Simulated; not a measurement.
# The substitutional impurity N_C in C (Fd-3m) at charge +1

One charge state (+1) of a substitutional impurity in C (Fd-3m), run in a cell of 250 host atoms with 1 C taken out and 1 N put in.

Main program and level: unnamed code; plane-wave PAW DFT, PBEsol and HSE06; relaxation and single points of a defect supercell at fixed charge in a uniform background.

## (1) Set-up

The cell holds 250 atoms: 249 C and 1 N. Its edges and angles: a = 12.564 Å, b = 12.564 Å, c = 12.564 Å, α = 60.0°, β = 60.0°, γ = 60.0°. It derives from C (space group Fd-3m). Nearest the centre at fractional (0.450, 0.450, 0.450): N126 at 0.00 Å, C127 at 1.54 Å, C175 at 1.54 Å, C135 at 1.54 Å, C125 at 1.54 Å, C176 at 2.51 Å, C136 at 2.51 Å, C86 at 2.51 Å. The cell carries charge +1.

Known beforehand: the electronic dielectric constant, 5.87, and the static one, 5.87, computed on the host (DFPT, PBEsol).

The cell's shortest repeat is 12.6 Å.

## (2) Geometry, PBEsol

Random displacements of about 0.04 Å break the site symmetry at the start, so that the relaxation can reach a distorted minimum if there is one. Forces are taken at one point at (¼, ¼, ¼). The cell holds 1 electron fewer than the neutral one, with a uniform background that keeps it neutral on the whole.

qp1.relax/input.yaml reads:

```yaml
crystal:
  lattice:
    - [0.0, 1.77688097, 1.77688097]
    - [1.77688097, 0.0, 1.77688097]
    - [1.77688097, 1.77688097, 0.0]
  atoms:
    - { symbol: C, position: [0.0, 0.0, 0.0] }
    - { symbol: C, position: [0.25, 0.25, 0.25] }
  supercell: [5, 5, 5]
  defects: [{ substitution: { at: 125, symbol: "N" } }]
total_charge: 1
basis:
  ecutwfc: 420
  xc_grid: 2
hamiltonian:
  xc: pbesol
  pseudopotentials: { kind: paw, paw: { folder: soft_1 }, xc_functional: pbe }
kpoints:
  mp_grid: { grid: [1, 1, 1], shift: [0.25, 0.25, 0.25] }
scf:
  occupations: { method: fixed }
  max_iter: 60
output:
  forces: true
  charged_corrections:
    epsilon: 5.87
    static_epsilon: 5.87
    defect_position: [0.45, 0.45, 0.45]
relax:
  f_tol: 0.02
  max_steps: 60
  random_displacement: { amplitude: 0.04, seed: 1021 }
checkpoint:
  write: "../qp1.relax.run"
  compress: false
  write_wavefunctions: true
  write_every: 100000
```

Launch:

```bash
dft run input.yaml --threads 32 --pin off --max-ram 84787MiB --backend cuda --events-out ev --progress --plain --runs-dir out --max-vram 78GiB
```

Numbers of over 12 decimals in the logs are rounded to 6 here.

Output:

```text
[... repeated set-up lines and file paths are left out, and long positions are rounded to six places ...]
Engine: dft, aarch64-unknown-linux-gnu
Pseudopotentials: kind: paw
Pseudopotential: C, paw, valence charge 4, recommended cutoff 420 eV (normal), soft_1/C.paw
Pseudopotential: N, paw, valence charge 5, recommended cutoff 420 eV (normal), soft_1/N.paw
Functional definition: PBEsol
  exchange = pbesol_x
  correlation = pbesol_c
[...]
Crystal: 250 atoms, lattice volume = 1402.539 Å³
Basis set: ecut = 420 eV, 27317 PW (Γ), exchange–correlation on 180×180×180 points (8 copies of the dense FFT grid, shifted against one another)
Bands: 750, of which v1, the nominal top of the filled ones, is band 500 counted from 1 (499 counted from 0)
Symmetry: 1 space group operations
k-points: 1
Non-local potential: C, projectors of the file, l = 0: 2, l = 1: 2, l = 2: 1
Non-local potential: N, projectors of the file, l = 0: 2, l = 1: 2, l = 2: 1
PAW form: soft (Blöchl's): semilocal exchange-correlation on the pseudo side does not see the compensation charge
PAW frozen core: C, regenerated for the run's functional, and the local potential with it (the file was generated under x = pbe(κ = 0.804, μ = 0.219515), c = pbe(β = 0.066725))
PAW frozen core: N, regenerated for the run's functional, and the local potential with it (the file was generated under x = pbe(κ = 0.804, μ = 0.219515), c = pbe(β = 0.066725))
PAW one-centre angular grid: C, 110 points (default); XC on 64 Gauss nodes
PAW one-centre angular grid: N, 110 points (default); XC on 64 Gauss nodes
Initial density: superposition of atomic densities (chi_scale 0.1, normalization cell, long waves kept (reshape's long-wave potential 0.19 eV rms))
Initial wavefunctions: pseudopotential atomic-orbital guess
[...]
Functional: x = pbesol(κ = 0.804, μ = 0.123457), c = pbesol(β = 0.046)
SCF iter   1: F=—  HF=-61878.343253 eV  |Δ(HF+E_count)|=         —  Δρ=1.40e-1  dr2=2.03e2  Hψ=2522
preconditioner: auto → Resta (q_TF=auto, 2.579 Å⁻¹)  ε∞=4.3  [insulator: Δε(μ)=4.758 eV  Ē_g=17.311 eV  n_scr=410 (ndim 8)  ℏωp=31.4 eV  f_vac=0.000  ε∞_Penn≈4.3]
SCF iter   2: F=—  HF=-61823.583722 eV  |Δ(HF+E_count)|=    5.48e1  Δρ=7.60e-2  dr2=5.92e1  Hψ=1268
[...]
SCF iter   8: F=-61801.070175 eV  HF=-61801.070175 eV  |Δ(HF+E_count)|=   6.96e-6  Δρ=6.92e-6  dr2=4.80e-7  Hψ=1754
SCF 1 converged in 8 iterations: F = -61801.070175 eV  dr2 = 4.80e-7
  greatest PAW one-centre occupation: 0.777 electrons in one spin orbital (limit 2), on the N atom at site 125 (counted from 0), in its partial waves of l = 0
relax step   1: F+E_penalty+E_count = -61801.07017455 eV  Δ(F+E_penalty+E_count) = +0.000e0 eV  max|allowed force component| = 2.906e0 eV/Å  Δτ_max = 0.0000 Å  (8 SCF iters, dr2 threshold 1.00e-5 eV, accepted)
[... the SCF cycles and remarks between the steps are left out from here to the last step ...]
relax step   2: F+E_penalty+E_count = -61808.20302477 eV  Δ(F+E_penalty+E_count) = -7.133e0 eV  max|allowed force component| = 1.403e0 eV/Å  Δτ_max = 0.0499 Å  (5 SCF iters, dr2 threshold 1.00e-4 eV, accepted)
relax step   3: F+E_penalty+E_count = -61809.74233815 eV  Δ(F+E_penalty+E_count) = -1.539e0 eV  max|allowed force component| = 6.830e-1 eV/Å  Δτ_max = 0.0593 Å  (5 SCF iters, dr2 threshold 1.00e-4 eV, accepted)
relax step   4: F+E_penalty+E_count = -61809.82233539 eV  Δ(F+E_penalty+E_count) = -8.000e-2 eV  max|allowed force component| = 2.138e-2 eV/Å  Δτ_max = 0.0345 Å  (4 SCF iters, dr2 threshold 1.00e-4 eV, accepted)
relax step   5: F+E_penalty+E_count = -61809.82233812 eV  Δ(F+E_penalty+E_count) = -2.725e-6 eV  max|allowed force component| = 2.135e-2 eV/Å  Δτ_max = 0.0000 Å  (4 SCF iters, accepted)
relax step   6: F+E_penalty+E_count = -61809.82253633 eV  Δ(F+E_penalty+E_count) = -1.982e-4 eV  max|allowed force component| = 3.914e-2 eV/Å  Δτ_max = 0.0018 Å  (4 SCF iters, accepted)
relax step   7: F+E_penalty+E_count = -61809.82257852 eV  Δ(F+E_penalty+E_count) = -4.219e-5 eV  max|allowed force component| = 4.127e-3 eV/Å  Δτ_max = 0.0015 Å  (3 SCF iters, dr2 threshold 1.53e-6 eV, accepted)
[...]
iter 1 solved again at ethr=7.36e-12 eV; its pass at ethr=3.10e-3 eV (dr2=7.36e-8 eV) is discarded
SCF iter   1: F=—  HF=-61809.822560 eV  |Δ(HF+E_count)|=         —  Δρ=2.77e-6  dr2=7.29e-8  Hψ=2146
SCF iter   2: F=-61809.822579 eV  HF=-61809.822579 eV  |Δ(HF+E_count)|=   1.88e-5  Δρ=1.30e-6  dr2=1.35e-8  Hψ=1754
SCF 8 converged in 2 iterations: F = -61809.822579 eV  dr2 = 1.35e-8
relax step   8: F+E_penalty+E_count = -61809.82257854 eV  Δ(F+E_penalty+E_count) = -2.256e-8 eV  max|allowed force component| = 4.125e-3 eV/Å  Δτ_max = 0.0000 Å  (2 SCF iters, accepted)
[...]
NSCF: frozen V_eff on 1 k-points
the band table was solved once a step of the walk had ended and its energy, with any forces and stress, was formed, with the checks that follow a solve (4132 applications of the Hamiltonian). They found nothing against the state; [...]
SCF converged after 2 iterations
Free energy (F): -61809.822579 eV
Harris-Foulkes:  -61809.822579 eV  (|F-HF|=3.26e-9)
Internal energy: -61809.822579 eV  (E = F + TS)
E sigma→0 (E₀):  -61809.822579 eV
Fermi energy:    13.397186 eV
--- Per-component energies (eV) ---
  E_band       = 4433.332459
  E_kinetic    = 22513.594413
  E_local      = -13685.700019  (includes V_loc(G=0)·N_el)
  E_nonlocal   = 5753.755334
  E_hartree    = 3258.277996
  E_xc         = -11865.140247
  E_vxc        = -14701.190087  (∫ρ·V_xc dr)
  E_paw        = -24045.498241  (= ΣΔE_a)
  E_vpaw       = -1963.688811  (= ΣTr[D̂ρ^β])
  E_aug_tail   = 0.005938  (compensation charges beyond the density's cutoff)
  E_ewald      = -43744.399872
  E_core_change = 5.282120  (= ΣΔE_core)
  E_smearing   = -0.000000  (= −TS)
  E_closure    = -0.000000  (closes the sum)
  E_deformation_potential = 21.799178  (in the stress; not in F)
  Σ components = -61809.822579   (vs F -61809.822579, Δ=0.00e0)
--- Forces (eV/Å), atoms counted from 1 ---
  atom   1  C     -0.00002690    -0.00001772    -0.00021947
  atom   2  C     -0.00002035    -0.00001298     0.00007804
  [... 4 atoms left out ...]
  [... 244 more lines of this table ...]
  max |Σ_I F_I| component: 1.92e-5 eV/Å
--- Charged-cell corrections in eV (Makov–Payne, q = +1.000 e, ε = 5.870) ---
  F (periodic)     = -61809.822579  (uncorrected; the corrections below are reported, never added to it)
  E_corr1          = +0.316484  (monopole, q²α_M/2εL)
  F Makov-Payne    = -61809.506095  (F + E_corr1; no measured alignment; for a localised charge, not one spread in a band: unchecked)
  no potential alignment in this run, which stands beside a crystal: run the host's input off dft write-host-input, and read the two finished runs by dft place-levels (neither reads a slab, a wire or a sheet, whose cell leaves a vacuum)
--- Band table (eV) ---
  k-point 0: bands = ["-8.8527", "-7.8985", "-7.4337", "-7.1641", "-7.1641", "-6.9977", "-6.9535", "-6.9535", "-6.8711", "-6.7637", [... rest cut ...]
--- Relaxed structure (8 steps of the walk, 8 accepted, 0 SCFs on fresh bases) ---
  F+E_penalty+E_count = -61809.82257854 eV   max|allowed force component| = 4.125e-3 eV/Å
  atoms:
    - { symbol: C, position: [2.1521038327086103e-5, 6.162933793252093e-5, -4.507266693626445e-5] }
    - { symbol: C, position: [0.050032, 0.050072, 0.049966] }
    [... 4 atoms left out ...]
  [... 244 more lines of this table ...]
```

It took 12 s on 1 × NVIDIA GB200 with 32 threads of Arm Neoverse V2, shared host; peak memory 2.3 GiB; 44 s of CPU time.

The steps of the relaxation:

```
step  energy less that of the first step (eV)  largest force component (eV/Å)
   1                                   0.0000                          2.9061
   2                                  -7.1329                          1.4030
   3                                  -8.6722                          0.6830
   4                                  -8.7522                          0.0214
   5                                  -8.7522                          0.0213
   6                                  -8.7524                          0.0391
   7                                  -8.7524                          0.0041
   8                                  -8.7524                          0.0041
```

The atoms that moved most (Å, from the sites as typed, ahead of the random displacement):

```
atom      dx      dy      dz  length
C125  -0.007  -0.007  -0.007   0.013
C175  -0.007   0.007   0.007   0.012
C127   0.007   0.007  -0.007   0.011
C135   0.007  -0.007   0.007   0.011
C128  -0.001  -0.001   0.007   0.007
C136  -0.001   0.007  -0.001   0.007
C176   0.007  -0.001  -0.001   0.007
C124   0.002   0.002   0.007   0.007
```

The largest force component ends at 0.0041 eV/Å, within the tolerance of 0.02 eV/Å. The energy fell by 8.75 eV, counted from the randomly displaced start.

Neighbours of N126 at the end:

```
atom  distance (Å)
C135         1.550
C127         1.550
C175         1.551
C125         1.551
C124         2.511
C134         2.511
C174         2.511
 C86         2.511
 C76         2.511
C116         2.511
 C78         2.511
C118         2.511
C166         2.511
C136         2.511
C128         2.511
C176         2.511
```

## (3) Single point

The energy is taken again at the zone centre alone, on the same structure.

The sampling is now the zone centre alone.

qp1.gamma/input.yaml reads:

```yaml
crystal:
  checkpoint: "../qp1.relax.run"
  host: checkpoint
total_charge: 1
basis:
  ecutwfc: 420
  xc_grid: 2
hamiltonian:
  xc: pbesol
  pseudopotentials: { kind: paw, paw: { folder: soft_1 }, xc_functional: pbe }
kpoints:
  mp_grid: { grid: [1, 1, 1] }
scf:
  occupations: { method: fixed }
  max_iter: 60
output:
  forces: true
  charged_corrections:
    epsilon: 5.87
    static_epsilon: 5.87
    defect_position: [0.45, 0.45, 0.45]
  eigenvalues: true
checkpoint:
  read: "../qp1.relax.run"
  write: "../qp1.gamma.run"
  compress: false
  write_wavefunctions: false
  write_every: 100000
```

Output:

```text
[...]
Warning: the atoms were moved onto the symmetric positions of the space group found under crystal.symmetry.tolerance 1.0e-5 (fractional; [...]
Warning: checkpoint.read: the run can stay near the saved state's solution: 8 site(s) moved relative to the saved geometry (max |Δs| = 6.999e-6 fractional); [...]
crystal.checkpoint: the structure is that of <dir>, a `relax` run, at its step 8: its result, under pbesol at a charge of 1 e; 250 atoms read, 0 with a starting moment; crystal.structure_sha256 for this input is
[...]
device memory: the entry about to start is reckoned to put 5.7 GiB on a device that reports 164.9 GiB free (of which the cap on the GPU budget leaves the run 78.0 GiB)
GPU FFT provider: cuFFT
GPU libraries: cuBLAS 13.8.1, cuFFT 12.4.0, cuSOLVER 12.3.2
GPU matrix products: emulated (plane waves: as basis.precision tells), large ones in fixed point in workspaces of 1.00 GiB
Crystal: 250 atoms, lattice volume = 1402.539 Å³
Basis set: ecut = 420 eV, 27317 PW (Γ), exchange–correlation on 180×180×180 points (8 copies of the dense FFT grid, shifted against one another)
Bands: 750, of which v1, the nominal top of the filled ones, is band 500 counted from 1 (499 counted from 0)
Symmetry: 6 space group operations
[...]
k-points: 1
[...]
GPU buffer pool allocated for 729000 grid points (all kernels)
GPU transforms: local potential and band sums: pruned to the plane-wave sphere, on 81×81×81
[...]
SCF iter   1: F=—  HF=-61807.575662 eV  |Δ(HF+E_count)|=         —  Δρ=8.02e-4  dr2=4.69e-3  Hψ=4388
eigensolver tolerance schedule calibrated: the retry pair's looser diagonalisation under-reported the residual by θ = 0.43 (0.11/decade); [...]
[...]
SCF iter   2: F=—  HF=-61807.573221 eV  |Δ(HF+E_count)|=   2.44e-3  Δρ=4.34e-4  dr2=1.38e-3  Hψ=1006
SCF iter   3: F=—  HF=-61807.574105 eV  |Δ(HF+E_count)|=   8.84e-4  Δρ=3.11e-5  dr2=7.29e-6  Hψ=821
automatic band count: iteration 3 solves 580 bands in place of 750: the levels show a gap, and the empty bands left out lie too high to hold charge; the band table lists the bands solved (type scf.n_extra_bands for more)
SCF iter   4: F=—  HF=-61807.576482 eV  |Δ(HF+E_count)|=   2.38e-3  Δρ=1.21e-5  dr2=1.34e-6  Hψ=1006
[...]
SCF iter   6: F=-61807.576482 eV  HF=-61807.576482 eV  |Δ(HF+E_count)|=   1.40e-8  Δρ=6.36e-7  dr2=2.94e-9  Hψ=2764
SCF 1 converged in 6 iterations: F = -61807.576482 eV  dr2 = 2.94e-9
[...]
SCF converged after 6 iterations
Free energy (F): -61807.576482 eV
[...]
Internal energy: -61807.576482 eV  (E = F + TS)
E sigma→0 (E₀):  -61807.576482 eV
Fermi energy:    13.541211 eV
[...]
--- Forces (eV/Å), atoms counted from 1 ---
  atom   1  C      0.01193558     0.01193558     0.01193558
  atom   2  C     -0.01191010    -0.01191010    -0.01191010
  [... 4 atoms left out ...]
  [... 244 more lines of this table ...]
  max |Σ_I F_I| component: 4.31e-6 eV/Å
--- Charged-cell corrections in eV (Makov–Payne, q = +1.000 e, ε = 5.870) ---
[...]
E_corr1          = +0.316484  (monopole, q²α_M/2εL)
[...]
--- Band table (eV) ---
[...]
```

It took 2.3 s on 1 × NVIDIA GB200 with 32 threads; peak memory 1.3 GiB.

Reading the cycles: dr2 is the Hartree energy of the density residual (eV), the measure of convergence; HF is the Harris–Foulkes estimate of the energy, which meets the free energy F at convergence.

Under PBEsol at the zone centre alone the largest force component on this structure is 0.02 eV/Å. Filled and empty levels lie 3.49 eV apart.

## (4) Levels and charges at this geometry

This run also reports how far each state near the gap is spread.

The sampling is now one point at (¼, ¼, ¼).

qp1.quarter/input.yaml, as its differences from qp1.gamma/input.yaml of step 3:

```diff
@@ -11,3 +11,3 @@
 kpoints:
-  mp_grid: { grid: [1, 1, 1] }
+  mp_grid: { grid: [1, 1, 1], shift: [0.25, 0.25, 0.25] }
 scf:
@@ -22,5 +22,6 @@
   eigenvalues: true
+  eigenstates: { localisation: true }
 checkpoint:
   read: "../qp1.relax.run"
-  write: "../qp1.gamma.run"
+  write: "../qp1.quarter.run"
   compress: false
```

Output:

```text
[...]
GPU FFT provider: cuFFT
GPU libraries: cuBLAS 13.8.1, cuFFT 12.4.0, cuSOLVER 12.3.2
[...]
Crystal: 250 atoms, lattice volume = 1402.539 Å³
Basis set: ecut = 420 eV, 27317 PW (Γ), exchange–correlation on 180×180×180 points (8 copies of the dense FFT grid, shifted against one another)
Bands: 750, of which v1, the nominal top of the filled ones, is band 500 counted from 1 (499 counted from 0)
Symmetry: 6 space group operations
[...]
k-points: 1
[...]
GPU buffer pool allocated for 729000 grid points (all kernels)
[...]
SCF iter   1: F=—  HF=-61809.822836 eV  |Δ(HF+E_count)|=         —  Δρ=1.25e-6  dr2=1.24e-8  Hψ=4540
eigensolver tolerance schedule: the retry pair's looser diagonalisation over-reported the residual by 26977.32 of it (diagonalisation noise at 0.41 of the residual, at the tolerance the schedule requests for it); [...]
[...]
SCF iter   2: F=—  HF=-61809.822579 eV  |Δ(HF+E_count)|=   2.57e-4  Δρ=7.18e-7  dr2=4.33e-9  Hψ=5361
SCF iter   3: F=-61809.822579 eV  HF=-61809.822579 eV  |Δ(HF+E_count)|=  1.89e-10  Δρ=1.50e-7  dr2=2.34e-10  Hψ=1746
SCF 1 converged in 3 iterations: F = -61809.822579 eV  dr2 = 2.34e-10
[...]
SCF converged after 3 iterations
Free energy (F): -61809.822579 eV
[...]
Internal energy: -61809.822579 eV  (E = F + TS)
E sigma→0 (E₀):  -61809.822579 eV
Fermi energy:    13.397158 eV
[...]
--- Forces (eV/Å), atoms counted from 1 ---
  atom   1  C     -0.00008814    -0.00008814    -0.00008814
  atom   2  C      0.00001344     0.00001344     0.00001344
  [... 4 atoms left out ...]
  [... 244 more lines of this table ...]
  max |Σ_I F_I| component: 2.33e-6 eV/Å
--- Charged-cell corrections in eV (Makov–Payne, q = +1.000 e, ε = 5.870) ---
[...]
E_corr1          = +0.316484  (monopole, q²α_M/2εL)
[...]
--- Band table (eV) ---
[...]
```

Wall time 3.3 s (1 × NVIDIA GB200 with 32 threads); peak memory 1.9 GiB.

From eigenstates.tsv, first k-point; energies on the run's zero. The participation number counts the atoms that a state is spread over, of 250; bands count from 0.

```
spin  band  energy (eV)  occupation  participation  largest share on  share
both   494       12.495        2.00          182.2              C206   0.01
both   495       12.636        2.00          239.7              C249   0.01
both   496       12.636        2.00          239.7              C249   0.01
both   497       13.049        2.00          237.8                C2   0.01
both   498       13.397        2.00          242.1              C242   0.01
both   499       13.397        2.00          242.1                C8   0.01
both   500       17.169        0.00           34.7              N126   0.10
both   501       17.698        0.00          164.3              N126   0.03
both   502       17.698        0.00          164.3              N126   0.03
both   503       17.712        0.00          135.1              C125   0.04
both   504       17.805        0.00          220.0              C175   0.01
```

Under PBEsol at one point at (¼, ¼, ¼), the highest filled state is spread over 242 of 250 atoms, and the lowest empty one, 3.77 eV above it, is spread over 35 of 250 atoms.

[end of part 1 of 2]

[Logs are printed without paths, hosts, clocks, repeated set-up lines and the standing remarks that a program may print on its own settings, such as how far it seeks lower states.]

[Hosts, paths, dates, database ids (printed as entryN), source tags and the programs' standing remarks are cut or masked in the printed files.]

[A defect's name tells the site on which it was built; relaxed atoms can leave that site.]

[For some hosts the program warned that the k-mesh of the response run may be too coarse for force constants and the static dielectric constant; such warnings are not shown here.]
